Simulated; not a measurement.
**EuNiGe3: which magnetic order is lowest**

A self-consistent run ends on one state, which hangs on the start. Several orders of EuNiGe3 are therefore started and their energies compared.

Program: an electronic-structure code. Level of theory: PBEsol with U = 6 eV on Eu f; plane-wave spin-polarised DFT, collinear, default PAW files, self-consistent single point. Results are calculated unless marked as measured.

### 1. The structure

It takes space group I4mm (No. 107, tetragonal). Conventional cell: a = 4.332 Å, b = 4.332 Å, c = 9.813 Å, α = 90.00°, β = 90.00°, γ = 90.00°. Nearest to Eu lie 12 Ge at 3.17 to 3.30 Å and 5 Ni at 3.38 to 3.42 Å. Nearest to Ni lie 5 Ge at 2.33 to 2.37 Å and 5 Eu at 3.38 to 3.42 Å. Nearest to Ge lie 2 Ni at 2.37 Å and 6 Ge at 2.70 to 3.06 Å and 4 Eu at 3.24 to 3.30 Å. Nearest to Ge lie 1 Ni at 2.33 Å and 4 Ge at 2.70 Å and 4 Eu at 3.17 Å. Farther neighbours are not listed.

### 2. Run 1 (ferro ++)

The density is converged from the given moments; the state reached depends on that start.

All moments start parallel, the simplest order.

File input.yaml:

```yaml
crystal:
  lattice:
    - [-2.16576158, 2.16576158, 4.90647987]
    - [2.16576158, -2.16576158, 4.90647987]
    - [2.16576158, 2.16576158, -4.90647987]
  atoms:
    - { symbol: Eu, position: [0.00163299, 0.00163299, 0.0], spin: 7.0 }
    - { symbol: Ni, position: [0.34593768, 0.34593768, 0.0], spin: 1.0 }
    - { symbol: Ge, position: [0.24737291, 0.74737291, 0.5] }
    - { symbol: Ge, position: [0.74737291, 0.24737291, 0.5] }
    - { symbol: Ge, position: [0.58318451, 0.58318451, 0.0] }
magnetization:
  spin_polarized: true
kpoints:
  mp_grid: { grid: [14, 14, 14] }
hamiltonian:
  xc: pbesol
  hubbard:
    sites: [{ species: Eu, l: f, u_eff: 6.0 }]
    projectors: ortho-atomic
scf:
  occupations: { method: fermi_dirac, width: 0.1 }
  lower_state_search: "off"
checkpoint:
  write: ground.run
  compress: false
  write_wavefunctions: false
  write_every: 100000
```

The run is started by

```bash
$ dft run input.yaml --threads 4 --pin off --max-ram 8192MiB --backend cpu --events-out ev --progress --plain --runs-dir out
```

Numbers of over 12 decimals in the logs are rounded to 6 here.

The log of the run:

```text
Engine: dft, aarch64-unknown-linux-gnu
Pseudopotentials: kind: paw
Pseudopotential: Eu, paw, valence charge 17, recommended cutoff 420 eV (normal), Eu.paw
Pseudopotential: Ni, paw, valence charge 18, recommended cutoff 420 eV (normal), Ni.paw
Pseudopotential: Ge, paw, valence charge 14, recommended cutoff 420 eV (normal), Ge.paw
Functional definition: PBEsol
  exchange = pbesol_x
  correlation = pbesol_c
Crystal: 5 atoms, lattice volume = 92.056 Å³
Basis set: ecut = 420 eV, 1761 PW (Γ)
Bands: 51, of which v1, the nominal top of the filled ones, is band 39 counted from 1 (38 counted from 0)
Symmetry: 8 space group operations
Space group: I4mm (ITA 107), of the structure as read, at distance tolerance 4.5e-5 Å
Magnetic group: BNS 107.227 (UNI 887), of the structure as read, at distance tolerance 4.5e-5 Å
k-points: 244 of 2744 (time reversal used)
Non-local potential: Eu, projectors of the file, l = 0: 3, l = 1: 2, l = 2: 2, l = 3: 3
Non-local potential: Ni, projectors of the file, l = 0: 3, l = 1: 2, l = 2: 3, l = 3: 1
Non-local potential: Ge, projectors of the file, l = 0: 2, l = 1: 2, l = 2: 3, l = 3: 1
PAW form: soft (Blöchl's): semilocal exchange-correlation on the pseudo side does not see the compensation charge
PAW frozen core: Eu, regenerated for the run's functional, and the local potential with it (the file was generated under x = pbe(κ = 0.804, μ = 0.219515), c = pbe(β = 0.066725))
PAW frozen core: Ni, regenerated for the run's functional, and the local potential with it (the file was generated under x = pbe(κ = 0.804, μ = 0.219515), c = pbe(β = 0.066725))
PAW frozen core: Ge, regenerated for the run's functional, and the local potential with it (the file was generated under x = pbe(κ = 0.804, μ = 0.219515), c = pbe(β = 0.066725))
PAW one-centre angular grid: Eu, 590 points (default); XC on 64 Gauss nodes
PAW one-centre angular grid: Ni, 590 points (default); XC on 64 Gauss nodes
PAW one-centre angular grid: Ge, 590 points (default); XC on 64 Gauss nodes
Initial density: superposition of atomic densities (chi_scale 0.1, normalization cell)
Starting moments: Σ|m| = 8 μB on 2 of 5 sites
Initial wavefunctions: pseudopotential atomic-orbital guess
Functional: x = pbesol(κ = 0.804, μ = 0.123457), c = pbesol(β = 0.046)
SCF iter   1: F=—  HF=-27231.581888 eV  |F-HF|=—  |Δ(HF+E_count)|=         —  Δρ=2.13e-1 (↑2.13e-1 ↓1.83e-1)  dr2=1.13e1  dr2_m=3.08e1  M=7.308 μB ∫|m|=7.487 μB  β_m=0.30  ethr=3.10e-3  ⟨swp⟩=6.7  Hψ=85494  notcnv=0  defer=1
preconditioner: auto → Kerker (q_TF=auto, 2.648 Å⁻¹)  [metal: Δε(μ)=0.017 eV  Ē_g=18.166 eV  σ=0.100 eV  W_gap=0.04  n_scr=32 (ndim 8)  ℏωp=31.7 eV  f_vac=0.000  D(μ)=1.50/eV (n_scr^D=10)]
spin=Collinear: Kerker preconditioning applied to the charge; magnetization (m = ρ↑ − ρ↓) channel mixes plain (no charge-response kernel on spin).
SCF iter   2: F=—  HF=-27231.843948 eV  |F-HF|=—  |Δ(HF+E_count)|=   2.62e-1  Δρ=1.51e-1 (↑1.51e-1 ↓1.15e-1)  dr2=2.15e0  dr2_m=1.45e1  M=7.271 μB ∫|m|=7.477 μB  β_m=0.30  ethr=3.10e-3  ⟨swp⟩=3.1  Hψ=54690  notcnv=0  defer=2151
SCF iter   3: F=—  HF=-27232.230327 eV  |F-HF|=—  |Δ(HF+E_count)|=   3.86e-1  Δρ=9.98e-2 (↑9.98e-2 ↓8.87e-2)  dr2=2.19e0  dr2_m=7.18e0  M=7.163 μB ∫|m|=7.355 μB  β_m=0.30  ethr=2.79e-3  ⟨swp⟩=2.3  Hψ=38685  notcnv=0  defer=2090
SCF iter   4: F=—  HF=-27232.206731 eV  |F-HF|=—  |Δ(HF+E_count)|=   2.36e-2  Δρ=6.23e-2 (↑5.74e-2 ↓6.23e-2)  dr2=1.87e-1  dr2_m=2.95e0  M=7.082 μB ∫|m|=7.283 μB  β_m=0.30  ethr=2.79e-3  ⟨swp⟩=3.4  Hψ=39075  notcnv=0  defer=2087
SCF iter   5: F=—  HF=-27232.464589 eV  |F-HF|=—  |Δ(HF+E_count)|=   2.58e-1  Δρ=5.80e-2 (↑5.80e-2 ↓4.66e-2)  dr2=4.65e-1  dr2_m=2.22e0  M=7.107 μB ∫|m|=7.291 μB  β_m=0.30  ethr=2.42e-4  ⟨swp⟩=3.1  Hψ=56593  notcnv=0  defer=2066
SCF iter   6: F=—  HF=-27232.390558 eV  |F-HF|=—  |Δ(HF+E_count)|=   7.40e-2  Δρ=3.24e-2 (↑3.24e-2 ↓3.18e-2)  dr2=9.64e-2  dr2_m=8.43e-1  M=7.048 μB ∫|m|=7.234 μB  β_m=0.30  ethr=2.42e-4  ⟨swp⟩=3.3  Hψ=48761  notcnv=0  defer=2071
SCF iter   7: F=—  HF=-27232.428124 eV  |F-HF|=—  |Δ(HF+E_count)|=   3.76e-2  Δρ=2.52e-2 (↑2.20e-2 ↓2.52e-2)  dr2=6.19e-2  dr2_m=4.54e-1  M=7.019 μB ∫|m|=7.203 μB  β_m=0.30  ethr=1.25e-4  ⟨swp⟩=2.3  Hψ=41792  notcnv=0  defer=1883
SCF iter   8: F=—  HF=-27232.440956 eV  |F-HF|=—  |Δ(HF+E_count)|=   1.28e-2  Δρ=1.71e-2 (↑1.60e-2 ↓1.71e-2)  dr2=3.27e-3  dr2_m=2.30e-1  M=7.003 μB ∫|m|=7.184 μB  β_m=0.30  ethr=8.04e-5  ⟨swp⟩=2.1  Hψ=37210  notcnv=0  defer=1882
Mixer restart at iter 8: flushing history
spin-set hold released at iteration 8 (site moments contracting): the magnetisation degrees of freedom join the quasi-Newton model from the next iteration; the mixer history was flushed
SCF iter   9: F=—  HF=-27232.451492 eV  |F-HF|=—  |Δ(HF+E_count)|=   1.05e-2  Δρ=1.22e-2 (↑1.22e-2 ↓1.22e-2)  dr2=7.73e-4  dr2_m=1.25e-1  M=6.994 μB ∫|m|=7.173 μB  β_m=0.65  ethr=4.25e-6  ⟨swp⟩=2.0  Hψ=33347  notcnv=0  defer=1882
SCF iter  10: F=—  HF=-27232.467574 eV  |F-HF|=—  |Δ(HF+E_count)|=   1.61e-2  Δρ=4.19e-3 (↑3.11e-3 ↓4.19e-3)  dr2=3.00e-2  dr2_m=2.69e-3  M=6.953 μB ∫|m|=7.139 μB  β_m=0.51  ethr=1.00e-6  ⟨swp⟩=2.6  Hψ=52309  notcnv=0  defer=1882
SCF iter  11: F=—  HF=-27232.464363 eV  |F-HF|=—  |Δ(HF+E_count)|=   3.21e-3  Δρ=2.37e-3 (↑2.37e-3 ↓5.19e-4)  dr2=3.67e-3  dr2_m=1.24e-3  M=6.959 μB ∫|m|=7.147 μB  β_m=0.62  ethr=1.00e-6  ⟨swp⟩=2.9  Hψ=46756  notcnv=0  defer=1882
SCF iter  12: F=—  HF=-27232.464293 eV  |F-HF|=—  |Δ(HF+E_count)|=   6.95e-5  Δρ=1.21e-3 (↑5.87e-4 ↓1.21e-3)  dr2=7.93e-4  dr2_m=5.21e-4  M=6.960 μB ∫|m|=7.150 μB  β_m=0.67  ethr=1.00e-6  ⟨swp⟩=2.0  Hψ=43494  notcnv=0  defer=1879
SCF iter  13: F=—  HF=-27232.464237 eV  |F-HF|=—  |Δ(HF+E_count)|=   5.69e-5  Δρ=5.37e-4 (↑5.37e-4 ↓1.29e-4)  dr2=1.21e-4  dr2_m=9.19e-5  M=6.955 μB ∫|m|=7.152 μB  β_m=0.79  ethr=1.00e-6  ⟨swp⟩=2.0  Hψ=30666  notcnv=0  defer=1880
SCF iter  14: F=—  HF=-27232.464241 eV  |F-HF|=—  |Δ(HF+E_count)|=   4.83e-6  Δρ=2.11e-4 (↑2.11e-4 ↓4.99e-5)  dr2=1.83e-5  dr2_m=1.34e-5  M=6.955 μB ∫|m|=7.154 μB  β_m=0.64  ethr=1.57e-7  ⟨swp⟩=2.1  Hψ=33716  notcnv=0  defer=1881
SCF iter  15: F=—  HF=-27232.464220 eV  |F-HF|=—  |Δ(HF+E_count)|=   2.16e-5  Δρ=3.71e-5 (↑1.96e-5 ↓3.71e-5)  dr2=6.04e-7  dr2_m=5.79e-7  M=6.954 μB ∫|m|=7.155 μB  β_m=0.82  ethr=2.37e-8  ⟨swp⟩=2.0  Hψ=36262  notcnv=0  defer=1881
SCF iter  16: F=—  HF=-27232.464220 eV  |F-HF|=—  |Δ(HF+E_count)|=   4.00e-7  Δρ=3.82e-5 (↑2.90e-5 ↓3.82e-5)  dr2=3.24e-6  dr2_m=2.58e-8  M=6.954 μB ∫|m|=7.155 μB  β_m=0.82  ethr=7.85e-10  ⟨swp⟩=2.0  Hψ=34923  notcnv=0  defer=1878
iter 17 met the thresholds in force, and the SCF goes on: an eigenvalue changes by 1.45 meV, over its tolerance of 0.50 meV (output.eigenvalues, Limitations)
SCF iter  17: F=-27232.464220 eV  HF=-27232.464220 eV  |F-HF|=4.69e-8  |Δ(HF+E_count)|=   2.61e-7  Δρ=5.05e-6 (↑2.69e-6 ↓5.05e-6)  dr2=4.58e-8  dr2_m=1.45e-9  M=6.954 μB ∫|m|=7.155 μB  β_m=0.88  ethr=1.30e-10  ⟨swp⟩=10.5  Hψ=100495  notcnv=0
SCF iter  18: F=-27232.464220 eV  HF=-27232.464220 eV  |F-HF|=6.26e-10  |Δ(HF+E_count)|=   3.38e-9  Δρ=4.62e-7 (↑3.91e-7 ↓4.62e-7)  dr2=1.14e-9  dr2_m=3.79e-11  M=6.954 μB ∫|m|=7.155 μB  ethr=5.95e-11  ⟨swp⟩=1.3  Hψ=53833  notcnv=0
SCF 1 converged in 18 iterations: F = -27232.464220 eV  dr2 = 1.14e-9
  greatest PAW one-centre occupation: 1.001 electrons in one spin orbital (limit 2), on the Ni atom at site 1 (counted from 0), in its partial waves of l = 1
SCF converged after 18 iterations
an eigenvalue changed by more than its tolerance at an iteration that met the thresholds in force, so the SCF went on 1 time: the last check found none over its tolerance
Magnetization: 6.9539 μB (41.9770 up, 35.0230 down)
Absolute magnetization: 7.1546 μB (∫|ρ↑−ρ↓|, with the PAW one-centre terms)
Spin contamination: 0.1129 ħ² per cell (⟨S²⟩ above its minimum at these occupations)
Per-site moments (μB) at R_I (Å): [(6.879825, 1.305839), (-0.029337, 0.960339), (-0.012482, 0.978419), (-0.012482, 0.978419), (-0.010616, 0.960339)]
Free energy (F): -27232.464220 eV
Harris-Foulkes:  -27232.464220 eV  (|F-HF|=6.26e-10)
Internal energy: -27232.409134 eV  (E = F + TS)
E sigma→0 (E₀):  -27232.436677 eV
Entropy (-TS):   -0.055086 eV (-11.017 meV/atom)
Fermi energy:    13.075420 eV
--- Per-component energies (eV) ---
  E_band       = -608.216723
  E_kinetic    = 973.799891
  E_local      = -12596.781635  (includes V_loc(G=0)·N_el)
  E_nonlocal   = 2375.365340
  E_hartree    = 5428.500950
  E_xc         = -488.262860
  E_vxc        = -509.752711  (∫ρ·V_xc dr)
  E_hubbard    = 0.277289  (on-site DFT+U / exact-exchange correction)
  E_vhub       = -20.243209  (the Hubbard potential's part of the band-sum identity)
  E_paw        = -13820.575757  (= ΣΔE_a)
  E_vpaw       = -1687.606233  (= ΣTr[D̂ρ^β])
  E_aug_tail   = 0.001411  (compensation charges beyond the density's cutoff)
  E_ewald      = -9108.271691
  E_core_change = 3.537929  (= ΣΔE_core)
  E_smearing   = -0.055086  (= −TS)
  E_closure    = 0.000000  (closes the sum)
  Σ components = -27232.464220   (vs F -27232.464220, Δ=0.00e0)
Occupation matrices written to <dir>
```

Wall time 2.7 min (4 threads of Arm Neoverse V1, shared host); peak memory 1.9 GiB; 10 min of CPU time.

The column dr2 measures how far the density is from self-consistency, as an energy; F and HF (Harris–Foulkes) agree once it is small.

Site moment by atom:

| atom | site moment (μB) |
| --- | --- |
| Eu1 | 6.88 |
| Ni2 | -0.03 |
| Ge3 | -0.01 |
| Ge4 | -0.01 |
| Ge5 | -0.01 |

The run ends ferromagnetic, with moments up to 6.88 μB; some typed moments fell under 0.15 μB.

### 3. Run 2 (ferri +−)

Opposed moments come next; the k mesh has the same density, so that energies compare.

Changes to input.yaml since step 2:

```diff
@@ -7,3 +7,3 @@
     - { symbol: Eu, position: [0.00163299, 0.00163299, 0.0], spin: 7.0 }
-    - { symbol: Ni, position: [0.34593768, 0.34593768, 0.0], spin: 1.0 }
+    - { symbol: Ni, position: [0.34593768, 0.34593768, 0.0], spin: -1.0 }
     - { symbol: Ge, position: [0.24737291, 0.74737291, 0.5] }
```

The log of the run:

```text
[...]
Crystal: 5 atoms, lattice volume = 92.056 Å³
Basis set: ecut = 420 eV, 1761 PW (Γ)
Bands: 51, of which v1, the nominal top of the filled ones, is band 39 counted from 1 (38 counted from 0)
Symmetry: 8 space group operations
[...]
k-points: 244 of 2744 (time reversal used)
[...]
Starting moments: Σ|m| = 8 μB on 2 of 5 sites
[...]
SCF iter   1: F=—  HF=-27231.639082 eV  |F-HF|=—  |Δ(HF+E_count)|=         —  Δρ=2.28e-1 (↑2.28e-1 ↓1.62e-1)  dr2=1.11e1  dr2_m=3.05e1  M=7.117 μB ∫|m|=7.560 μB  β_m=0.30  ethr=3.10e-3  ⟨swp⟩=6.6  Hψ=85450  notcnv=0  defer=26
[...]
SCF iter  17: F=-27232.464220 eV  HF=-27232.464220 eV  |F-HF|=4.94e-9  |Δ(HF+E_count)|=   2.88e-7  Δρ=1.40e-6 (↑1.40e-6 ↓1.07e-6)  dr2=7.66e-9  dr2_m=3.70e-10  M=6.954 μB ∫|m|=7.155 μB  ethr=1.30e-10  ⟨swp⟩=10.7  Hψ=108090  notcnv=0
SCF 1 converged in 17 iterations: F = -27232.464220 eV  dr2 = 7.66e-9
[...]
SCF converged after 17 iterations
Magnetization: 6.9539 μB (41.9770 up, 35.0230 down)
Absolute magnetization: 7.1546 μB (∫|ρ↑−ρ↓|, with the PAW one-centre terms)
[...]
Per-site moments (μB) at R_I (Å): [(6.879823, 1.305839), (-0.029343, 0.960339), (-0.012482, 0.978419), (-0.012482, 0.978419), (-0.010615, 0.960339)]
Free energy (F): -27232.464220 eV
[...]
Internal energy: -27232.409134 eV  (E = F + TS)
E sigma→0 (E₀):  -27232.436677 eV
Entropy (-TS):   -0.055086 eV (-11.017 meV/atom)
Fermi energy:    13.075413 eV
[...]
Occupation matrices written to <dir>
```

Elapsed: 2.4 min, on 4 threads; peak memory 1.9 GiB; 9 min of CPU time.

Site moment by atom:

| atom | site moment (μB) |
| --- | --- |
| Eu1 | 6.88 |
| Ni2 | -0.03 |
| Ge3 | -0.01 |
| Ge4 | -0.01 |
| Ge5 | -0.01 |

The run ends ferromagnetic, with moments up to 6.88 μB; some typed moments fell under 0.15 μB.

### 4. Start 3: antiferro q=(1/2,1/2,1/2) +−+−

Wavevectors q are in fractions of the reciprocal vectors of the first cell as typed.

The cell is doubled to 10 atoms to hold this order.

input.yaml, the sections that differ from step 3:

```yaml
crystal:
  lattice:
    - [-4.33152316, 4.33152316, 9.81295974]
    - [0.0, 0.0, 9.81295974]
    - [0.0, 4.33152316, 0.0]
  atoms:
    - { symbol: Eu, position: [0.0, 0.00163299, 0.0], spin: 7.0 }
    - { symbol: Eu, position: [0.5, 0.00163299, 0.0], spin: -7.0 }
    - { symbol: Ni, position: [0.0, 0.34593768, 0.0], spin: 1.0 }
    - { symbol: Ni, position: [0.5, 0.34593768, 0.0], spin: -1.0 }
    - { symbol: Ge, position: [0.5, 0.74737291, 0.5] }
    - { symbol: Ge, position: [0.0, 0.74737291, 0.5] }
    - { symbol: Ge, position: [0.0, 0.24737291, 0.5] }
    - { symbol: Ge, position: [0.5, 0.24737291, 0.5] }
    - { symbol: Ge, position: [0.0, 0.58318451, 0.0] }
    - { symbol: Ge, position: [0.5, 0.58318451, 0.0] }
kpoints:
  mp_grid: { grid: [7, 14, 14] }
# magnetization, hamiltonian, scf, checkpoint: as in step 3
```

The log of the run:

```text
[...]
Free energy (F): -54464.930937 eV
[...]
Internal energy: -54464.821360 eV  (E = F + TS)
E sigma→0 (E₀):  -54464.876149 eV
Entropy (-TS):   -0.109577 eV (-10.958 meV/atom)
Fermi energy:    13.078897 eV
[...]
Occupation matrices written to <dir>
[key lines of the parts left out:]
SCF converged after 17 iterations
Magnetization: 0.0000 μB (77.0000 up, 77.0000 down)
```

Run time: 3.2 min. Hardware: 4 threads; peak memory 3.7 GiB; 13 min of CPU time.

Site moment by atom:

| atom | site moment (μB) |
| --- | --- |
| Eu1 | 6.89 |
| Eu2 | -6.89 |
| Ni3 | 0.00 |
| Ni4 | 0.00 |
| Ge5 | 0.00 |
| Ge6 | 0.00 |
| Ge7 | 0.00 |
| Ge8 | 0.00 |
| Ge9 | 0.00 |
| Ge10 | 0.00 |

The run ends antiferromagnetic, with moments up to 6.89 μB; some typed moments fell under 0.15 μB, 0.250 meV an atom below the first run in free energy.

(Part 1 of 2 ends here.)

[Logs and program files are shortened in this print: banners, set-up blocks, solver, clock and traceback lines can be left out without a mark of their own.]

[Logs are printed without paths, hosts, clocks, repeated set-up lines and the standing remarks that a program may print on its own settings, such as how far it seeks lower states.]

[Hosts, paths, dates, database ids (printed as entryN), source tags and the programs' standing remarks are cut or masked in the printed files.]

[Where a cell is said to come from a database of computed structures, the database is the Materials Project.]
